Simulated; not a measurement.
**Magnetic state of EuMg2Sb2 from several starts**

Aim: find out whether EuMg2Sb2 carries moments, and which collinear order costs least.

Main program and level: unnamed code; LDA with U = 4.8 eV on Eu f; plane-wave spin-polarised DFT, collinear, default PAW files, self-consistent single point.

Experimental background.

For EuMg2Sb2, trigonal CaAl2Si2-type (flux-grown single crystal, 1.8 K), “A-type antiferromagnetic order in semiconducting EuMg2Sb2 single crystals” (2022, arxiv:2204.05261) gives, by isothermal magnetization up to 5.5 T: moment (saturation moment per Eu, both field directions) 7 ± 0.5 μB [field-induced saturation moment above the critical fields, not the zero-field ordered …].

In doubt: couplings from runs with rigid moments are approximate, which bears on exchange couplings and what follows from them.

**1. Set-up**

Symmetry: P-3m1, No. 164, trigonal system. The conventional cell has a = 4.695 Å, b = 4.695 Å, c = 7.724 Å, α = 90.00°, β = 90.00°, γ = 120.00°. Nearest to Eu lie 6 Sb at 3.34 Å. Mg has 4 Sb at 2.86 to 2.92 Å nearest. Nearest to Sb lie 4 Mg at 2.86 to 2.92 Å and 3 Eu at 3.34 Å. Farther neighbours are not listed.

Coordinates:

```cif
data_structure
_symmetry_space_group_name_H-M 'P-3m1'
_symmetry_Int_Tables_number 164
_cell_length_a 4.6950
_cell_length_b 4.6950
_cell_length_c 7.7240
_cell_angle_alpha 90.000
_cell_angle_beta 90.000
_cell_angle_gamma 120.000
_cell_volume 147.45
loop_
_atom_site_label
_atom_site_type_symbol
_atom_site_symmetry_multiplicity
_atom_site_Wyckoff_symbol
_atom_site_fract_x
_atom_site_fract_y
_atom_site_fract_z
_atom_site_occupancy
Eu1 Eu 1 a 0.00000 0.00000 0.00000 1
Mg1 Mg 2 d 0.33333 0.66667 0.63080 1
Sb1 Sb 2 d 0.66667 0.33333 0.74710 1
```

**2. Order 1, typed as ferro +**

The first start has every moment pointing the same way.

Contents of input.yaml:

```yaml
crystal:
  lattice:
    - [4.695, 0.0, 0.0]
    - [-2.3475, 4.0659892708, 0.0]
    - [0.0, 0.0, 7.724]
  atoms:
    - { symbol: Eu, position: [0.0, 0.0, 0.0], spin: 7.0 }
    - { symbol: Mg, position: [0.3333333333, 0.6666666667, 0.6308] }
    - { symbol: Mg, position: [0.6666666667, 0.3333333333, 0.3692] }
    - { symbol: Sb, position: [0.6666666667, 0.3333333333, 0.7471] }
    - { symbol: Sb, position: [0.3333333333, 0.6666666667, 0.2529] }
magnetization:
  spin_polarized: true
kpoints:
  mp_grid: { grid: [10, 10, 6] }
hamiltonian:
  xc: lda
  hubbard:
    sites: [{ species: Eu, l: f, u_eff: 4.8 }]
    projectors: ortho-atomic
scf:
  occupations: { method: fermi_dirac, width: 0.15 }
checkpoint:
  write: ground.run
  compress: false
  write_wavefunctions: false
  write_every: 100000
```

Command:

```sh
$ dft run input.yaml --threads 4 --pin off --max-ram 8192MiB --backend cpu --events-out ev --progress --plain --runs-dir out
```

Numbers of over 12 decimals in the logs are rounded to 6 here.

Log:

```text
band count auto-derived: 46 (N_el = 67.0; filled up to band 34; 45 by the electrons, moments and atoms)
Engine: dft, x86_64-unknown-linux-gnu
Pseudopotentials: kind: paw
Pseudopotential: Eu, paw, valence charge 17, recommended cutoff 420 eV (normal), Eu.paw
Pseudopotential: Mg, paw, valence charge 10, recommended cutoff 420 eV (normal), Mg.paw
Pseudopotential: Sb, paw, valence charge 15, recommended cutoff 420 eV (normal), Sb.paw
Functional definition: SPW92
  exchange = slater_x
  correlation = pw_c
Crystal: 5 atoms, lattice volume = 147.450 Å³
Basis set: ecut = 420 eV, 2875 PW (Γ)
Bands: 47, of which v1, the nominal top of the filled ones, is band 34 counted from 1 (33 counted from 0)
Symmetry: 12 space group operations
Space group: P-3m1 (ITA 164), of the structure as read, at distance tolerance 5.3e-5 Å
Magnetic group: BNS 164.85 (UNI 1315), of the structure as read, at distance tolerance 5.3e-5 Å
k-points: 72 of 600
Non-local potential: Eu, projectors of the file, l = 0: 3, l = 1: 2, l = 2: 2, l = 3: 3
Non-local potential: Mg, projectors of the file, l = 0: 3, l = 1: 2, l = 2: 1
Non-local potential: Sb, projectors of the file, l = 0: 2, l = 1: 2, l = 2: 2, l = 3: 2
PAW form: soft (Blöchl's): semilocal exchange-correlation on the pseudo side does not see the compensation charge
PAW frozen core: Eu, regenerated for the run's functional, and the local potential with it (the file was generated under x = pbe(κ = 0.804, μ = 0.219515), c = pbe(β = 0.066725))
PAW frozen core: Mg, regenerated for the run's functional, and the local potential with it (the file was generated under x = pbe(κ = 0.804, μ = 0.219515), c = pbe(β = 0.066725))
PAW frozen core: Sb, regenerated for the run's functional, and the local potential with it (the file was generated under x = pbe(κ = 0.804, μ = 0.219515), c = pbe(β = 0.066725))
PAW one-centre angular grid: Eu, 590 points (default); XC on 64 Gauss nodes
PAW one-centre angular grid: Mg, 110 points (default); XC on 64 Gauss nodes
PAW one-centre angular grid: Sb, 590 points (default); XC on 64 Gauss nodes
Initial density: superposition of atomic densities (chi_scale 0.1, normalization cell, long waves kept (reshape's long-wave potential 0.10 eV rms))
Initial wavefunctions: pseudopotential atomic-orbital guess
Functional: x = slater, c = lda
SCF iter   1: F=—  HF=-25043.031616 eV  |F-HF|=—  |Δ(HF+E_count)|=         —  Δρ=4.09e-2 (↑4.09e-2 ↓2.37e-2)  dr2=3.43e0  dr2_m=6.29e-1  M=6.967 μB ∫|m|=7.115 μB  β_m=0.30  ethr=3.10e-3  ⟨swp⟩=6.6  Hψ=27325  notcnv=0  defer=19
preconditioner: auto → Kerker (q_TF=auto, 2.392 Å⁻¹)  [metal: Δε(μ)=0.048 eV  Ē_g=7.966 eV  σ=0.150 eV  W_gap=0.08  n_scr=34 (ndim 8)  ℏωp=14.7 eV  f_vac=0.008  D(μ)=0.45/eV (n_scr^D=0)]
spin=Collinear: Kerker preconditioning applied to the charge; magnetization (m = ρ↑ − ρ↓) channel mixes plain (no charge-response kernel on spin).
SCF iter   2: F=—  HF=-25043.147471 eV  |F-HF|=—  |Δ(HF+E_count)|=   1.16e-1  Δρ=2.69e-2 (↑2.69e-2 ↓1.63e-2)  dr2=1.67e0  dr2_m=2.78e-1  M=6.988 μB ∫|m|=7.157 μB  β_m=0.50  ethr=3.10e-3  ⟨swp⟩=3.7  Hψ=13312  notcnv=0
SCF iter   3: F=—  HF=-25044.082054 eV  |F-HF|=—  |Δ(HF+E_count)|=   9.35e-1  Δρ=7.56e-3 (↑7.56e-3 ↓5.47e-3)  dr2=2.89e-1  dr2_m=1.45e-2  M=7.002 μB ∫|m|=7.192 μB  β_m=0.69  ethr=2.49e-3  ⟨swp⟩=3.6  Hψ=17391  notcnv=0  defer=1
SCF iter   4: F=—  HF=-25044.109536 eV  |F-HF|=—  |Δ(HF+E_count)|=   2.75e-2  Δρ=1.82e-3 (↑1.76e-3 ↓1.82e-3)  dr2=4.49e-2  dr2_m=1.57e-4  M=7.002 μB ∫|m|=7.191 μB  β_m=0.85  ethr=4.31e-4  ⟨swp⟩=3.6  Hψ=15654  notcnv=0  defer=2
SCF iter   5: F=—  HF=-25044.106206 eV  |F-HF|=—  |Δ(HF+E_count)|=   3.33e-3  Δρ=2.91e-3 (↑2.91e-3 ↓5.91e-4)  dr2=1.28e-2  dr2_m=2.49e-3  M=7.001 μB ∫|m|=7.181 μB  β_m=0.85  ethr=6.70e-5  ⟨swp⟩=3.8  Hψ=13921  notcnv=0  defer=4
SCF iter   6: F=—  HF=-25044.108199 eV  |F-HF|=—  |Δ(HF+E_count)|=   1.99e-3  Δρ=3.85e-4 (↑3.85e-4 ↓2.96e-4)  dr2=1.24e-3  dr2_m=2.23e-5  M=7.001 μB ∫|m|=7.180 μB  β_m=0.93  ethr=1.92e-5  ⟨swp⟩=2.8  Hψ=12750  notcnv=0  defer=2
SCF iter   7: F=—  HF=-25044.108364 eV  |F-HF|=—  |Δ(HF+E_count)|=   1.65e-4  Δρ=1.61e-4 (↑1.61e-4 ↓1.32e-4)  dr2=2.79e-4  dr2_m=3.29e-6  M=7.001 μB ∫|m|=7.180 μB  β_m=0.96  ethr=1.85e-6  ⟨swp⟩=2.1  Hψ=10209  notcnv=0  defer=1
SCF iter   8: F=—  HF=-25044.108393 eV  |F-HF|=—  |Δ(HF+E_count)|=   2.87e-5  Δρ=2.56e-4 (↑2.56e-4 ↓5.14e-5)  dr2=1.25e-4  dr2_m=2.05e-5  M=7.001 μB ∫|m|=7.181 μB  β_m=0.94  ethr=4.17e-7  ⟨swp⟩=2.0  Hψ=10684  notcnv=0
Initial density: handed on by an earlier stage of this run
iter 1 solved again at ethr=2.20e-7 eV; its pass at ethr=1.49e-6 eV (dr2=1.48e-4 eV) is discarded
SCF iter   1: F=—  HF=-25044.108399 eV  |F-HF|=—  |Δ(HF+E_count)|=         —  Δρ=2.16e-4 (↑2.16e-4 ↓5.13e-5)  dr2=9.86e-5  dr2_m=1.41e-5  M=7.000 μB ∫|m|=7.181 μB  ethr=2.20e-7  ⟨swp⟩=1.2  Hψ=51991  notcnv=0
iteration 1: the SCF starts in the orbital order of the open f shells that the search before it chose, by its bands or by converging an SCF in each of two, with that order's moments; no other order was found more than 0.2 meV higher (one found slightly lower counts as degenerate)
preconditioner: auto → Resta (q_TF=auto, 2.392 Å⁻¹)  ε∞=4.6  [insulator: Δε(μ)=0.416 eV  Ē_g=7.719 eV  σ=0.150 eV  W_gap=0.60  n_scr=34 (ndim 8)  ℏωp=14.7 eV  f_vac=0.026  D(μ)=0.12/eV (n_scr^D=0)  ε∞_Penn≈4.6]
spin=Collinear: Resta preconditioning applied to the charge; magnetization (m = ρ↑ − ρ↓) channel mixes plain (no charge-response kernel on spin).
SCF iter   2: F=—  HF=-25044.108580 eV  |F-HF|=—  |Δ(HF+E_count)|=   1.81e-4  Δρ=4.40e-4 (↑4.40e-4 ↓9.59e-5)  dr2=6.94e-4  dr2_m=4.89e-5  M=7.000 μB ∫|m|=7.179 μB  β_m=0.30  ethr=1.47e-7  ⟨swp⟩=2.5  Hψ=11914  notcnv=0
SCF iter   3: F=—  HF=-25044.108405 eV  |F-HF|=—  |Δ(HF+E_count)|=   1.75e-4  Δρ=8.60e-5 (↑8.60e-5 ↓4.56e-5)  dr2=1.05e-4  dr2_m=8.57e-7  M=7.000 μB ∫|m|=7.180 μB  β_m=0.34  ethr=1.47e-7  ⟨swp⟩=2.0  Hψ=10522  notcnv=0
SCF iter   4: F=—  HF=-25044.108387 eV  |F-HF|=—  |Δ(HF+E_count)|=   1.89e-5  Δρ=2.18e-5 (↑1.58e-5 ↓2.18e-5)  dr2=1.39e-5  dr2_m=1.12e-7  M=7.000 μB ∫|m|=7.180 μB  β_m=0.49  ethr=1.47e-7  ⟨swp⟩=1.5  Hψ=7305  notcnv=0
SCF iter   5: F=—  HF=-25044.108383 eV  |F-HF|=—  |Δ(HF+E_count)|=   3.20e-6  Δρ=9.15e-6 (↑9.15e-6 ↓6.54e-6)  dr2=3.27e-7  dr2_m=3.88e-8  M=7.000 μB ∫|m|=7.180 μB  β_m=0.75  ethr=2.08e-8  ⟨swp⟩=2.0  Hψ=7757  notcnv=0
SCF iter   6: F=-25044.108383 eV  HF=-25044.108383 eV  |F-HF|=1.35e-8  |Δ(HF+E_count)|=   5.03e-8  Δρ=1.58e-6 (↑1.58e-6 ↓1.18e-6)  dr2=2.73e-8  dr2_m=2.06e-10  M=7.000 μB ∫|m|=7.180 μB  ethr=1.49e-10  ⟨swp⟩=7.1  Hψ=25876  notcnv=0
SCF 1 converged in 6 iterations: F = -25044.108383 eV  dr2 = 2.73e-8
  greatest PAW one-centre occupation: 1.000 electrons in one spin orbital (limit 2), on the Mg atom at site 2 (counted from 0), in its partial waves of l = 0
SCF converged after 14 iterations (8 of them in the search for the orbital order of the open f shells)
Magnetization: 7.0004 μB (37.0002 up, 29.9998 down)
Absolute magnetization: 7.1813 μB (∫|ρ↑−ρ↓|, with the PAW one-centre terms)
Spin contamination: 0.0177 ħ² per cell (⟨S²⟩ above its minimum at these occupations)
Per-site moments (μB) at R_I (Å): [(6.938722, 1.378234), (-0.0066524, 1.177947), (-0.0066524, 1.177947), (-0.020932, 1.177947), (-0.020932, 1.177947)]
Free energy (F): -25044.108383 eV
Harris-Foulkes:  -25044.108383 eV  (|F-HF|=1.35e-8)
Internal energy: -25044.095096 eV  (E = F + TS)
E sigma→0 (E₀):  -25044.101739 eV
Entropy (-TS):   -0.013288 eV (-2.658 meV/atom)
Fermi energy:    7.913969 eV
--- Per-component energies (eV) ---
  E_band       = -1119.003867
  E_kinetic    = 919.593381
  E_local      = -8857.314761  (includes V_loc(G=0)·N_el)
  E_nonlocal   = 1416.760964
  E_hartree    = 3588.916891
  E_xc         = -507.739998
  E_vxc        = -470.541131  (∫ρ·V_xc dr)
  E_hubbard    = 0.113885  (on-site DFT+U / exact-exchange correction)
  E_vhub       = -16.496334  (the Hubbard potential's part of the band-sum identity)
  E_paw        = -15593.258529  (= ΣΔE_a)
  E_vpaw       = -1288.842638  (= ΣTr[D̂ρ^β])
  E_aug_tail   = -0.000006  (compensation charges beyond the density's cutoff)
  E_ewald      = -6013.720419
  E_core_change = 2.553494  (= ΣΔE_core)
  E_smearing   = -0.013288  (= −TS)
  E_closure    = -0.000000  (closes the sum)
  Σ components = -25044.108383   (vs F -25044.108383, Δ=0.00e0)
--- Band table (eV; the first three rows and the last of 144) ---
  k-point 0 ↑: bands = [... 30 lower, 6.2969, 6.3094, 6.3094, 6.3567, 7.6799, 7.6799, 7.7401, 9.0074, ... 9 higher]
  k-point 1 ↑: bands = [... 30 lower, 6.3095, 6.3567, 6.3606, 6.3606, 7.1643, 7.5699, 7.5699, 8.9750, ... 9 higher]
  k-point 2 ↑: bands = [... 30 lower, 6.3107, 6.3567, 6.4917, 6.4917, 6.5611, 7.3449, 7.3449, 8.9096, ... 9 higher]
  k-point 71 ↓: bands = [... 30 lower, 9.5759, 9.6382, 10.9496, 11.2189, 11.7726, 12.2128, 12.2736, 12.6865, ... 9 higher]
Occupation matrices written to <dir>
```

Run time: 12 s. Hardware: 4 threads of AMD EPYC 9R45, shared host; peak memory 1.1 GiB.

In the SCF lines HF is the Harris–Foulkes energy and dr2 the Hartree energy of the density residual, in eV; the loop may stop once dr2 is under the threshold and the program's other checks hold. Hψ counts applications of the Hamiltonian.

Site moment by atom:

| atom | site moment (μB) |
| --- | --- |
| Eu1 | 6.94 |
| Mg2 | -0.01 |
| Mg3 | -0.01 |
| Sb4 | -0.02 |
| Sb5 | -0.02 |

The run ends ferromagnetic, with moments up to 6.94 μB.

**3. Order 2, typed as antiferro q=(0,1/2,0) +−**

Wavevectors q are in fractions of the reciprocal vectors of the first cell as typed.

Now an order with opposed moments, at the same cutoff and smearing.

This order needs a doubled cell of 10 atoms.

input.yaml, the sections that differ from step 2:

```yaml
crystal:
  lattice:
    - [4.695, 0.0, 0.0]
    - [-4.695, 8.1319785416, 0.0]
    - [0.0, 0.0, 7.724]
  atoms:
    - { symbol: Eu, position: [0.0, 0.0, 0.0], spin: 7.0 }
    - { symbol: Eu, position: [0.0, 0.5, 0.0], spin: -7.0 }
    - { symbol: Mg, position: [0.3333333333, 0.3333333334, 0.6308] }
    - { symbol: Mg, position: [0.3333333333, 0.8333333333, 0.6308] }
    - { symbol: Mg, position: [0.6666666667, 0.1666666666, 0.3692] }
    - { symbol: Mg, position: [0.6666666667, 0.6666666666, 0.3692] }
    - { symbol: Sb, position: [0.6666666667, 0.1666666666, 0.7471] }
    - { symbol: Sb, position: [0.6666666667, 0.6666666666, 0.7471] }
    - { symbol: Sb, position: [0.3333333333, 0.3333333334, 0.2529] }
    - { symbol: Sb, position: [0.3333333333, 0.8333333333, 0.2529] }
kpoints:
  mp_grid: { grid: [10, 5, 6] }
output:
  write_density: true
  write_potential: true
  elf: true
  volumetric_format: npy
# magnetization, hamiltonian, scf, checkpoint: as in step 2
```

Log:

```text
[...]
Crystal: 10 atoms, lattice volume = 294.900 Å³
Basis set: ecut = 420 eV, 5761 PW (Γ)
Bands: 91, of which v1, the nominal top of the filled ones, is band 67 counted from 1 (66 counted from 0)
Symmetry: 4 space group operations
[...]
k-points: 96 of 300
[...]
Starting magnetic order: antiferromagnet; a translation exchanges its spin sublattices: spin-degenerate at every k-point
[...]
SCF iter   1: F=—  HF=-50086.026067 eV  |F-HF|=—  |Δ(HF+E_count)|=         —  Δρ=3.36e-2 (↑3.36e-2 ↓3.36e-2)  dr2=6.95e0  dr2_m=1.27e0  M=0.000 μB ∫|m|=14.101 μB  β_m=0.30  ethr=3.10e-3  ⟨swp⟩=6.6  Hψ=69608  notcnv=0
[...]
SCF iter   6: F=-50088.214633 eV  HF=-50088.214633 eV  |F-HF|=2.14e-8  |Δ(HF+E_count)|=   7.33e-8  Δρ=2.54e-6 (↑1.56e-6 ↓2.54e-6)  dr2=4.98e-8  dr2_m=3.48e-9  M=0.000 μB ∫|m|=14.292 μB  ethr=7.46e-11  ⟨swp⟩=6.7  Hψ=70854  notcnv=0
SCF 1 converged in 6 iterations: F = -50088.214633 eV  dr2 = 4.98e-8
[...]
SCF converged after 14 iterations (8 of them in the search for the orbital order of the open f shells)
Magnetization: 0.0000 μB (67.0000 up, 67.0000 down)
Absolute magnetization: 14.2941 μB (∫|ρ↑−ρ↓|, with the PAW one-centre terms)
[...]
Per-site moments (μB) at R_I (Å): [(6.940663, 1.378234), (-6.940657, 1.378234), (-0.00352621, 1.177947), (0.00352618, 1.177947), (0.00352618, 1.177947), (-0.00352621, 1.177947), (-0.00409192, 1.177947), (0.00409172, 1.177947), (0.00409172, 1.177947), (-0.00409192, 1.177947)]
Free energy (F): -50088.214633 eV
[...]
Internal energy: -50088.189533 eV  (E = F + TS)
E sigma→0 (E₀):  -50088.202083 eV
Entropy (-TS):   -0.025100 eV (-2.510 meV/atom)
Fermi energy:    7.919961 eV
[...]
--- Band table (eV; the first three rows and the last of 192) ---
  k-point 0 ↑: bands = [... 63 lower, 6.4567, 7.5663, 7.5694, 7.6494, 8.2451, 9.0086, 9.0668, 9.6834, ... 20 higher]
  k-point 1 ↑: bands = [... 63 lower, 6.5927, 7.0818, 7.4615, 7.4653, 8.3059, 8.9851, 9.5202, 9.6793, ... 20 higher]
  k-point 2 ↑: bands = [... 63 lower, 6.6421, 6.7602, 7.2371, 7.2437, 8.4444, 8.9643, 9.3822, 9.7514, ... 20 higher]
  k-point 95 ↓: bands = [... 63 lower, 6.3541, 6.3720, 6.4336, 6.4577, 9.6093, 9.6289, 9.9037, 10.0900, ... 20 higher]
Occupation matrices written to <dir>
```

The job ended after 73 s (4 threads; peak memory 3.8 GiB).

Site moment by atom:

| atom | site moment (μB) |
| --- | --- |
| Eu1 | 6.94 |
| Eu2 | -6.94 |
| Mg3 | 0.00 |
| Mg4 | 0.00 |
| Mg5 | 0.00 |
| Mg6 | 0.00 |
| Sb7 | 0.00 |
| Sb8 | 0.00 |
| Sb9 | 0.00 |
| Sb10 | 0.00 |

The run ends antiferromagnetic, with moments up to 6.94 μB, 0.213 meV an atom above the first run in free energy.

**4. Ranking**

Lowest of the starts tried; no proof of the ground state. Ranking, by row:

| typed order | final state | order kept | energy over the lowest (meV an atom) | energy (meV a magnetic atom) | largest moment (μB) | net moment (μB a cell) | atoms |
| --- | --- | --- | --- | --- | --- | --- | --- |
| ferro + | ferromagnetic | yes | 0 | 0 | 6.939 | 7 | 5 |
| antiferro q=(0,1/2,0) +- | antiferromagnetic | yes | 0.213 | 1.067 | 6.941 | 0 | 10 |

**5. Outcome**

```json
{
 "lowest state found": "ferromagnetic (typed ferro +)",
 "largest site moment in that state": "6.94 μB",
 "net moment a cell in that state": "7 μB",
 "next state": "antiferromagnetic, 1.07 meV a magnetic atom higher"
}
```

Of the runs that finished, the ferromagnetic state from the start «ferro +» lies lowest, with moments up to 6.94 μB, 1.1 meV a magnetic atom below the next, an antiferromagnetic state. The two lowest states lie so close that the mesh, the functional or spin–orbit coupling could swap them. The moments on Eu change by no more than 1 % between the orders, so they keep their size. A coupling run on the lowest state with moments reads a negative rotation (-0.75 meV a cell at q = (0.00, 0.00, -0.50) of its cell, a point of a coarse mesh), so another order, collinear or not, may lie lower; for orders in the ranking the self-consistent energies outweigh this reading. These are free energies at a smearing of 0.15 eV; extrapolated to zero width the step to the next state is 0.698 meV a magnetic atom.

To bear in mind: Only 2 distinct collinear end states were compared; further patterns, canted and longer-period orders are not in the ranking. Computed site moments are spin alone, and a bulk measurement is set against the net moment of the parallel state; measured ones hold the orbital part as well. The cell is a database entry; whether it is the phase that this substance takes at low temperature was not checked, so the results belong to this structure alone. The 4f shell is half filled, so it carries no orbital moment to first order.

Computed beside measured:

| quantity | measured | LDA with U = 4.8 eV on Eu f |
| --- | --- | --- |
| moment (net of the parallel state, a Eu) (μB) | 7 | 7.00 (+0.0 %) |

Measured values from arxiv:2204.05261 (2022).

**Verdict.** The moment matches within 0.05 %. No cell relaxation is part of this session.

[Logs and program files are shortened in this print: banners, set-up blocks, solver, clock and traceback lines can be left out without a mark of their own.]

[Logs are printed without paths, hosts, clocks, repeated set-up lines and the standing remarks that a program may print on its own settings, such as how far it seeks lower states.]

[Hosts, paths, dates, database ids (printed as entryN), source tags and the programs' standing remarks are cut or masked in the printed files.]

[Where a cell is said to come from a database of computed structures, the database is the Materials Project.]
